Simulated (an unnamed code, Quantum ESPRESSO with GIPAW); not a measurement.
# MgO2: NMR parameters from first principles

Wanted: NMR shieldings and quadrupolar couplings for each site of MgO2.

Main program and level: Quantum ESPRESSO with GIPAW 8.0dev (patched build); DFT, PBEsol, plane-wave PAW (pslibrary 1.0.0 recipes), scalar-relativistic, GIPAW; a patched development version of the program.

## Step 1: Set-up

Symmetry: R-3m, No. 166, trigonal system. Conventional cell: a = 3.168 Å, b = 3.168 Å, c = 10.372 Å, α = 90.00°, β = 90.00°, γ = 120.00°. Mg has 6 O at 2.08 Å nearest. O has 1 O at 1.47 Å and 3 Mg at 2.08 Å nearest. Farther neighbours and most contacts between anions are not listed.

The cell is a computed entry of the Materials Project; it need not be the form that is stable at ambient conditions.

This structure had its atoms and cell relaxed beforehand (DFT, PBEsol, plane-wave PAW, default files (PAW set soft_2), scalar-relativistic, the unnamed code), starting from the database entry, since shieldings follow bond lengths closely.

## Step 2: Self-consistent run

First the ground state. The response equations take the occupied wavefunctions as exact, so conv_thr is set much tighter than for an energy. No empty states are asked for: the response is solved without them. The mesh has a spacing of 0.24 Å⁻¹ at most. The PAW files were made with ld1.x from the pslibrary 1.0.0 recipes, with GIPAW reconstruction switched on.

The input, run_scf.py:

```python
from ase import Atoms
from ase.calculators.espresso import Espresso, EspressoProfile

atoms = Atoms(
    ['Mg', 'O', 'O'],
    cell=[
        [1.58382040, 0.91441913, 3.45738392],
        [-1.58382040, 0.91441913, 3.45738392],
        [-0.00000000, -1.82883827, 3.45738392],
    ],
    scaled_positions=[
        [-0.00000000, -0.00000000, -0.00000000],
        [0.57085653, 0.57085653, 0.57085653],
        [0.42914347, 0.42914347, 0.42914347],
    ],
    pbc=True,
)
atoms.calc = Espresso(
    profile=EspressoProfile(command='mpirun -np 4 pw.x -nk 4', pseudo_dir='./'),
    pseudopotentials={
        'Mg': 'Mg.pbesol-spnl-kjpaw_psl.1.0.0-gipaw.UPF',
        'O': 'O.pbesol-n-kjpaw_psl.1.0.0-gipaw.UPF',
    },
    input_data={
        'control': {'calculation': 'scf', 'prefix': 'x', 'outdir': './tmp/'},
        'system': {'ecutwfc': 65, 'ecutrho': 390, 'nbnd': 11},
        'electrons': {'conv_thr': 1.0e-10, 'mixing_beta': 0.7, 'electron_maxstep': 100},
    },
    kpts=(10, 10, 10),
    koffset=(0, 0, 0),
)
print('energy', atoms.get_potential_energy(), 'eV')
```

ASE writes espresso.pwi from it and starts pw.x, whose log goes to espresso.pwo.

The input, espresso.pwi:

```
&CONTROL
   calculation      = 'scf'
   outdir           = './tmp/'
   prefix           = 'x'
   pseudo_dir       = './'
/
&SYSTEM
   nbnd             = 11
   ecutwfc          = 65
   ecutrho          = 390
   ntyp             = 2
   nat              = 3
   ibrav            = 0
/
&ELECTRONS
   electron_maxstep = 100
   conv_thr         = 1e-10
   mixing_beta      = 0.7
/
&IONS
/
&CELL
/
&FCP
/
&RISM
/
ATOMIC_SPECIES
Mg 24.305 Mg.pbesol-spnl-kjpaw_psl.1.0.0-gipaw.UPF
O 15.999 O.pbesol-n-kjpaw_psl.1.0.0-gipaw.UPF

K_POINTS automatic
10 10 10  0 0 0

CELL_PARAMETERS angstrom
1.58382040000000 0.91441913000000 3.45738392000000
-1.58382040000000 0.91441913000000 3.45738392000000
-0.00000000000000 -1.82883827000000 3.45738392000000

ATOMIC_POSITIONS angstrom
Mg 0.0000000000 0.0000000000 0.0000000000  
O -0.0000000000 -0.0000000057 5.9210105623  
O 0.0000000000 -0.0000000043 4.4511411977
```

The run is started by

```
$ python run_scf.py
```

The program printed:

```text
Warning: card &CELL ignored
Warning: card &FCP ignored
Warning: card &RISM ignored

     using ibrav=0 with symmetry is DISCOURAGED, use correct ibrav instead

     bravais-lattice index     =            0
     lattice parameter (alat)  =       7.3913  a.u.
     unit-cell volume          =     202.7434 (a.u.)^3
     number of atoms/cell      =            3
     number of atomic types    =            2
     number of electrons       =        22.00
     number of Kohn-Sham states=           11
     kinetic-energy cutoff     =      65.0000  Ry
     charge density cutoff     =     390.0000  Ry
     scf convergence threshold =      1.0E-10
     mixing beta               =       0.7000
     number of iterations used =            8  plain     mixing
     Exchange-correlation= SLA-PW-PSX-PSC
                           (   1   4  10   8   0   0   0)
[...]
Mg               10.00    24.30500     Mg( 1.00)
     O                 6.00    15.99900     O ( 1.00)

     12 Sym. Ops., with inversion, found
[...]
number of k points=   116

     Number of k-points >= 100: set verbosity='high' to print them.

     Dense  grid:    26333 G-vectors     FFT dimensions: (  48,  48,  48)

     Smooth grid:    14385 G-vectors     FFT dimensions: (  40,  40,  40)

     Check: negative core charge=   -0.000019

     Initial potential from superposition of free atoms

     starting charge      21.9991, renormalised to      22.0000
     Starting wfcs are   13 randomized atomic wfcs

     Self-consistent Calculation

     iteration #  1     ecut=    65.00 Ry     beta= 0.70
     Davidson diagonalization with overlap
     ethr =  1.00E-02,  avg # of iterations =  2.0

     total energy              =    -222.65447937 Ry
     estimated scf accuracy    <       0.43763592 Ry

     iteration #  2     ecut=    65.00 Ry     beta= 0.70
     Davidson diagonalization with overlap
     ethr =  1.99E-03,  avg # of iterations =  4.4

     total energy              =    -222.87094297 Ry
     estimated scf accuracy    <       0.21967421 Ry

     iteration #  3     ecut=    65.00 Ry     beta= 0.70
     Davidson diagonalization with overlap
     ethr =  9.99E-04,  avg # of iterations =  2.2

     total energy              =    -222.87630470 Ry
     estimated scf accuracy    <       0.03143499 Ry

[...]
c_bands:  1 eigenvalues not converged
     c_bands: 4 eigenvalues not converged on the other pools
[...]
c_bands: 11 eigenvalues not converged on the other pools
[...]
c_bands: 7 eigenvalues not converged on the other pools
[...]
total energy              =    -222.92280218 Ry
[...]
iteration # 34     ecut=    65.00 Ry     beta= 0.70
     Davidson diagonalization with overlap
     ethr =  1.40E-12,  avg # of iterations =  4.8

     total energy              =    -222.92280218 Ry
     estimated scf accuracy    <          1.0E-10 Ry

     iteration # 35     ecut=    65.00 Ry     beta= 0.70
     Davidson diagonalization with overlap
     ethr =  4.74E-13,  avg # of iterations =  2.5

     End of self-consistent calculation
     [one-electron energies left out]

!    total energy              =    -222.92280218 Ry
     total all-electron energy =      -699.931797 Ry
     estimated scf accuracy    <          2.4E-11 Ry

     The total energy is the sum of the following terms:
     one-electron contribution =    -109.59452159 Ry
     hartree contribution      =      62.72167148 Ry
     xc contribution           =     -32.08375200 Ry
     ewald contribution        =    -111.25448115 Ry
     one-center paw contrib.   =     -32.71171892 Ry

     convergence has been achieved in  35 iterations
[...]
JOB DONE.
```

It converged in 35 cycles to an estimated accuracy of 2e-11 Ry, on 116 irreducible k-points.

## Step 3: Shieldings

A uniform field breaks periodicity, so gipaw.x applies it as a wave of small q and takes the limit. It solves for the first-order states, builds the induced current and gets the field at each nucleus by Biot–Savart; the PAW spheres add what the smooth waves miss near the nuclei. pawproj makes the reconstruction use the PAW data sets' own projectors.

The input, nmr.in:

```
&inputgipaw
  job = 'nmr'
  prefix = 'x'
  tmp_dir = './tmp/'
  restart_mode = 'from_scratch'
  verbosity = 'low'
  q_gipaw = 0.01
  spline_ps = .true.
  conv_threshold = 1.0d-11
  use_nmr_macroscopic_shape = .false.
  pawproj(1) = .true.
  pawproj(2) = .true.
/
```

The run is started by

```
$ mpirun -np 4 gipaw.x -in nmr.in > nmr.out
```

The program printed:

```text
[banner, memory and clock lines left out]
[a note of our patched build left out]

     Parallelizing q-star over 1 images

     IMPORTANT: XC functional enforced from input :
     Exchange-correlation= PBESOL
                           (   1   4  10   8   0   0   0)
     Any further DFT definition will be discarded
     Please, verify this is what you really want

     Check: negative core charge=   -0.000019
[...]
WARNING: some symmetry operations do not permute x, y and z, so the susceptibility and the shape term are
     wrong: all shieldings move alike (in wurtzite BN nosym gave 13 and 6 ppm more at 3 and 6 points an axis).
     Run pw.x with nosym, and raise the mesh until the susceptibility stays

     alpha_pv=    146.1430 eV

     spline_ps is .false., expect some extrapolation errors

     q-space interpolation up to    78.00 Rydberg

     GIPAW job: nmr
     NMR macroscopic correction: no
[...]
Computing the magnetic susceptibility     isolve=0    ethr=  0.1000E-10
     Starting from scratch
     k-point #    1 of   116      pool #  1
[...]
End of magnetic susceptibility calculation

     f-sum rule (1st term):
           -17.3484         -0.0000         -0.0000
             0.0000        -17.3484         -0.0000
            -0.0000         -0.0000        -17.4978

     f-sum rule (2nd term):
            -0.5036          0.0000          0.0000
            -0.0000         -0.5036         -0.0000
            -0.0000         -0.0000         -0.3541

     f-sum rule (should be   -17.8518):
           -17.8521         -0.0000         -0.0000
             0.0000        -17.8521         -0.0000
            -0.0000         -0.0000        -17.8520

[... susceptibilities left out ...]
     Contributions to the NMR chemical shifts: -------------------------------

     Macroscopic shape contribution in ppm:                    0.00
             0.0000          0.0000          0.0000
             0.0000          0.0000          0.0000
             0.0000          0.0000          0.0000

     Core contribution in ppm:

     Atom  1  Mg  pos: (  0.000000  0.000000  0.000000)  core sigma:         412.20
     Atom  2  O   pos: ( -0.000000 -0.000000  1.513827)  core sigma:         270.50
     Atom  3  O   pos: (  0.000000 -0.000000  1.138025)  core sigma:         270.50

     Bare contribution in ppm:

     Atom  1  Mg  pos: (  0.000000  0.000000  0.000000)  bare sigma:          94.98
[...]
Atom  2  O   pos: ( -0.000000 -0.000000  1.513827)  bare sigma:          11.17
[...]
Atom  3  O   pos: (  0.000000 -0.000000  1.138025)  bare sigma:          11.17
[...]
Diamagnetic contribution in ppm:

     Atom  1  Mg  pos: (  0.000000  0.000000  0.000000)  dia sigma:         168.29
[...]
Atom  2  O   pos: ( -0.000000 -0.000000  1.513827)  dia sigma:          17.09
[...]
Atom  3  O   pos: (  0.000000 -0.000000  1.138025)  dia sigma:          17.09
[...]
Paramagnetic contribution in ppm:

     Atom  1  Mg  pos: (  0.000000  0.000000  0.000000)  para sigma:         236.59
[...]
Atom  2  O   pos: ( -0.000000 -0.000000  1.513827)  para sigma:         -15.18
[...]
Atom  3  O   pos: (  0.000000 -0.000000  1.138025)  para sigma:         -15.18
[...]
Paramagnetic US occ-occ contribution in ppm:

     Atom  1  Mg  pos: (  0.000000  0.000000  0.000000)  para_oo sigma:          -1.22
[...]
Atom  2  O   pos: ( -0.000000 -0.000000  1.513827)  para_oo sigma:          -0.32
[...]
Atom  3  O   pos: (  0.000000 -0.000000  1.138025)  para_oo sigma:          -0.32
[...]
Paramagnetic US L_R Q_R contribution in ppm:

     Atom  1  Mg  pos: (  0.000000  0.000000  0.000000)  para_lq sigma:        -364.18
[...]
Atom  2  O   pos: ( -0.000000 -0.000000  1.513827)  para_lq sigma:        -220.72
[...]
Atom  3  O   pos: (  0.000000 -0.000000  1.138025)  para_lq sigma:        -220.72
[...]
Total NMR chemical shifts in ppm: ---------------------------------------
     (adopting the Simpson convention for anisotropy and asymmetry)-----------

     Atom  1  Mg  pos: (  0.000000  0.000000  0.000000)  Total sigma:         546.67
           566.7147         -0.0000          0.0000
             0.0000        566.7147          0.0000
             0.0000          0.0000        506.5680

     Mg      1    anisotropy:    -60.15    eta:    0.0000
[...]
Atom  2  O   pos: ( -0.000000 -0.000000  1.513827)  Total sigma:          62.55
           -31.6893         -0.0000          0.0000
             0.0000        -31.6893         -0.0000
             0.0000         -0.0000        251.0325

     O       2    anisotropy:    282.72    eta:    0.0000
[...]
Atom  3  O   pos: (  0.000000 -0.000000  1.138025)  Total sigma:          62.55
[... its tensor is left out ...]
```

The f-sum rule is met to 3.0e-4 of 17.9 (0.002 %). Converged shieldings require that this miss be small, but a small miss does not prove them. gipaw.x warns that with these symmetry operations the susceptibility and the shape term are unreliable; the other terms are not touched.

From the symmetric part of each tensor, with principal values σ11 ≤ σ22 ≤ σ33: σ_iso is their mean, the span is σ33 − σ11 and the skew 3(σ_iso − σ22)/span. (gipaw.x prints an anisotropy in another convention.)

```
site  atom no.  atoms in cell  σ_iso (ppm)  span (ppm)   skew
  Mg         1              1        546.7        60.1  -1.00
   O         2              2         62.6       282.7   1.00
```

The macroscopic shape term is switched off. For a spherical sample the valence susceptibility of this run would add about 7 ppm to every site, a rough estimate, since the susceptibility converges slowly and lacks part of the PAW terms, above all in hexagonal and trigonal cells. Differences within the crystal don't depend on it, but shieldings of different compounds can't be compared to better than a few ppm without it.

An axis of order three or more runs through Mg and O, so two principal values coincide and the skew is ±1. In this run the largest span is that of O (site symmetry 3m), with principal values -31.7, -31.7 and 251.0 ppm. On O the most shielded direction lies along its short bond to O: a field along the bond can't mix the bonding orbital with those across it, so the paramagnetic term is smallest there.

## Step 4: Quadrupolar couplings

17O and 25Mg have a quadrupole moment, which couples to the field gradient and broadens the lines. The gradient is a property of the ground-state density and needs no response; it is taken from a second code that counts the whole PAW charge. C_Q = eQV_zz/h, with Q = -0.02558 barn for 17O, 0.1994 barn for 25Mg.

This step: DFT, PBEsol, plane-wave PAW, default files (PAW set soft_2), scalar-relativistic, field gradients (unnamed code), on the same atoms.

The input, input.yaml:

```yaml
crystal:
  lattice:
    - [1.5838204, 0.9144191343, 3.4573839222]
    - [-1.5838204, 0.9144191343, 3.4573839222]
    - [0.0, -1.8288382685, 3.4573839222]
  atoms:
    - { symbol: Mg, position: [0.0, 0.0, 0.0] }
    - { symbol: O, position: [0.5708565262, 0.5708565262, 0.5708565262] }
    - { symbol: O, position: [0.4291434738, 0.4291434738, 0.4291434738] }
kpoints:
  mp_grid: { grid: [10, 10, 10] }
scf:
  occupations: { method: fixed }
hamiltonian:
  xc: pbesol
output:
  forces: false
  stress: false
  efg: { quadrupole_moments_barn: { Mg: 0.1994, O: -0.02558 } }
  write_density: true
  write_potential: true
  elf: true
  volumetric_format: npy
```

The run is started by

```
$ dft run input.yaml --threads 4 --pin off --max-ram 8192MiB --backend cpu --events-out ev --progress --plain --runs-dir out
```

The program printed:

```text
[... set-up, SCF cycles and energies left out ...]
--- PAW observables at the nuclei: V_zz in 10²¹ V/m², potentials from the cell's mean, atoms counted from 1 ---
  atom   1  Mg V_zz =    +0.956786   η = 0.0000   by run symmetry: allowed   C_q = +4.6131 MHz
  atom   2  O  V_zz =   +28.720182   η = 0.0000   by run symmetry: allowed   C_q = -17.7641 MHz
  atom   3  O  V_zz =   +28.720182   η = 0.0000   by run symmetry: allowed   C_q = -17.7641 MHz
--- Band table (eV; the first three rows and the last of 116) ---
  k-point 0: bands = ["-66.2505", "-33.2131", "-33.1831", "-33.1831", "-14.8465", "-7.6863", "-1.2148", "3.2835", "3.2835", "5.9498", "5.9498", "11.3989", "11.8599", "19.0520", "20.7742"]
  k-point 1: bands = ["-66.2502", "-33.2126", "-33.1870", "-33.1839", "-14.7969", "-7.7187", "-1.1369", "2.9914", "3.2473", "5.8729", "5.9041", "11.6138", "12.0366", "19.0726", "20.6486"]
  k-point 2: bands = ["-66.2495", "-33.2113", "-33.1973", "-33.1860", "-14.6638", "-7.8031", "-0.9287", "2.2887", "3.1530", "5.7187", "5.7862", "11.6544", "12.9155", "19.0117", "19.3784"]
  k-point 115: bands = ["-66.2503", "-33.2182", "-33.1832", "-33.1832", "-14.3250", "-9.4555", "1.6813", "2.7473", "2.7473", "6.8005", "6.8005", "9.2770", "11.6667", "16.4229", "21.0980"]

[the lines on potentials at the nuclei are left out]
```

Run time: 1.8 s. Hardware: 4 threads; peak memory 0.34 GiB.

gipaw.x (job efg) gives them too; on PAW files it lacks the augmentation charge of neighbouring atoms. V_zz in 10²¹ V/m²:

```csv
site,unnamed code,gipaw.x,"η_Q, first","η_Q, second"
Mg,0.957,0.522,0.00,0.00
O,28.720,29.166,0.00,0.00
```

Among gradients over 0.05 the ratio is farthest from one on Mg, by 45 %; the first column is used below.

Among nuclei of half-integer spin the second-order effect is largest for 17O on O (spin 5/2, C_Q -17.76 MHz): at 9.4 T it moves the centre of gravity of the MAS line by -643 ppm from δ_iso, and by a quarter of that at twice the field, by δ_Q = −(3/40)(C_Q/ν0)²(1 + η²/3)[I(I+1) − 3/4]/[I²(2I−1)²] × 10⁶ ppm with ν0 = 54.3 MHz. A line so broad is out of reach of MAS and is recorded static.

## Step 5: Sites, surroundings and shifts

Covalently bonded atoms count as neighbours within 1.18 times the sum of their radii. Otherwise a cation's neighbours lie within 1.2 times its shortest bond (1.3 for large cations, each anion's radius taken off where they differ), and an anion's are the cations that count it.

| site | atom no. | atoms in cell | surroundings | bonds (Å) | σ_iso (ppm) | C_Q (MHz) | η_Q |
| --- | --- | --- | --- | --- | --- | --- | --- |
| Mg | 1 | 1 | MgO6 | 2.081 | 546.7 | 4.61 | 0.00 |
| O | 2 | 2 | bound to OMg3 | 1.47 to 2.08 | 62.6 | -17.76 | 0.00 |

Simulated spectrum: 17O static powder, 16.4 T (94.7 MHz), central transition to second order, lines broadened by 25 ppm; the axis counts ppm from the isotropic position of O, as −Δσ; rigid lattice, with dipolar and J couplings and satellite transitions left out.

```tsv
offset (ppm)	intensity
642	0.00
593	0.00
544	0.01
496	0.42
481	0.71
451	0.41
403	0.27
354	0.22
309	0.19
261	0.17
212	0.16
167	0.15
119	0.14
70	0.14
21	0.13
-23	0.13
-72	0.13
-121	0.13
-165	0.13
-214	0.18
-262	0.19
-307	0.19
-356	0.20
-404	0.21
-453	0.22
-498	0.23
-546	0.25
-595	0.28
-640	0.32
-688	0.39
-737	0.61
-763	1.00
-782	0.43
-830	0.01
-879	0.00
-924	0.00
```

Most prominent maxima (ppm: height): 481: 0.71, -763: 1.00.

Simulated spectrum: 25Mg fast MAS, 11.7 T (30.5 MHz), central transition to second order, lines broadened by 4.2 ppm; the axis counts ppm from the isotropic position of Mg, as −Δσ; rigid lattice, with dipolar and J couplings and satellite transitions left out.

(offset (ppm), intensity): (-20, 0.00), (-31, 0.00), (-42, 0.02), (-51, 1.00), (-53, 0.75), (-63, 0.39), (-74, 0.30), (-85, 0.26), (-95, 0.24), (-106, 0.22), (-117, 0.21), (-127, 0.21), (-138, 0.20), (-149, 0.20), (-159, 0.21), (-169, 0.22), (-180, 0.23), (-191, 0.27), (-201, 0.33), (-212, 0.73), (-213, 0.75), (-223, 0.05), (-233, 0.04), (-244, 0.04), (-255, 0.03), (-266, 0.03), (-276, 0.03), (-287, 0.03), (-298, 0.03), (-308, 0.03), (-318, 0.03), (-329, 0.03), (-339, 0.03), (-350, 0.00), (-361, 0.00), (-371, 0.00)

Most prominent maxima (ppm: height): -51: 1.00, -213: 0.75.

## Step 6: Result

Each row names what was changed: the structure as given shows what the relaxation did; another mesh tests the sampling of the zone.

Changes of σ_iso (ppm) against the run above (PBEsol, cutoffs 65 and 390 Ry, mesh 10×10×10).

| run | f-sum miss | Mg | O |
| --- | --- | --- | --- |
| structure as given | 4.0e-4 | +3.5 | -24.0 |
| mesh 13×13×13 | 3.0e-4 | +0.0 | +0.0 |
| mesh 5×5×5 (coarse on purpose) | 0.0086 | -0.3 | -1.9 |
| mesh 7×7×7 (coarse on purpose) | 8.0e-4 | -0.0 | -0.2 |

The largest move is -24.0 ppm, on O, from structure as given.

## Step 7: Summary of results

```
17O shielding without shape term  : 62.6 ppm
17O size of C_Q                   : 17.76 MHz
25Mg shielding without shape term : 546.7 ppm
25Mg size of C_Q                  : 4.61 MHz
```

What this shows: 17O has one site (bound to OMg3), with isotropic shielding 62.6 ppm (shape term left out) and C_Q -17.76 MHz. A shift needs a reference, δ = σ_ref − σ, fixed on measured compounds; for 17O of this kind at this level too few were at hand, or they scattered too widely about a line, so none is given. Going to mesh 13×13×13 changes no isotropic shielding by more than 0.0062 ppm, so the main run is converged in that respect. A higher cutoff was not carried through on these files. The cheaper run with mesh 5×5×5 is off by 1.9 ppm on O. In PBE checks against another PAW code, field gradients made this way came out 2 to 6 % larger on O (three silicas and corundum) and 10 % smaller on Al (corundum alone). This build of gipaw.x prints that it is not audited and that its numbers are no references by themselves. It also reports spline_ps as false although the input sets it; why was not traced. pw.x warned of eigenvalues not converged in some cycles of 5 ground-state runs, which then met the threshold.

[Banner, clock, file and message-heading lines were taken out of the pw.x and gipaw.x logs.]

[Logs are printed without paths, hosts, clocks, repeated set-up lines and the standing remarks that a program may print on its own settings, such as how far it seeks lower states.]

[Hosts, paths, dates, database ids (printed as entryN), source tags and the programs' standing remarks are cut or masked in the printed files.]

[Where no reference line passes its bar on scatter, no shift is given, so a measured shift of this compound may stand uncompared.]
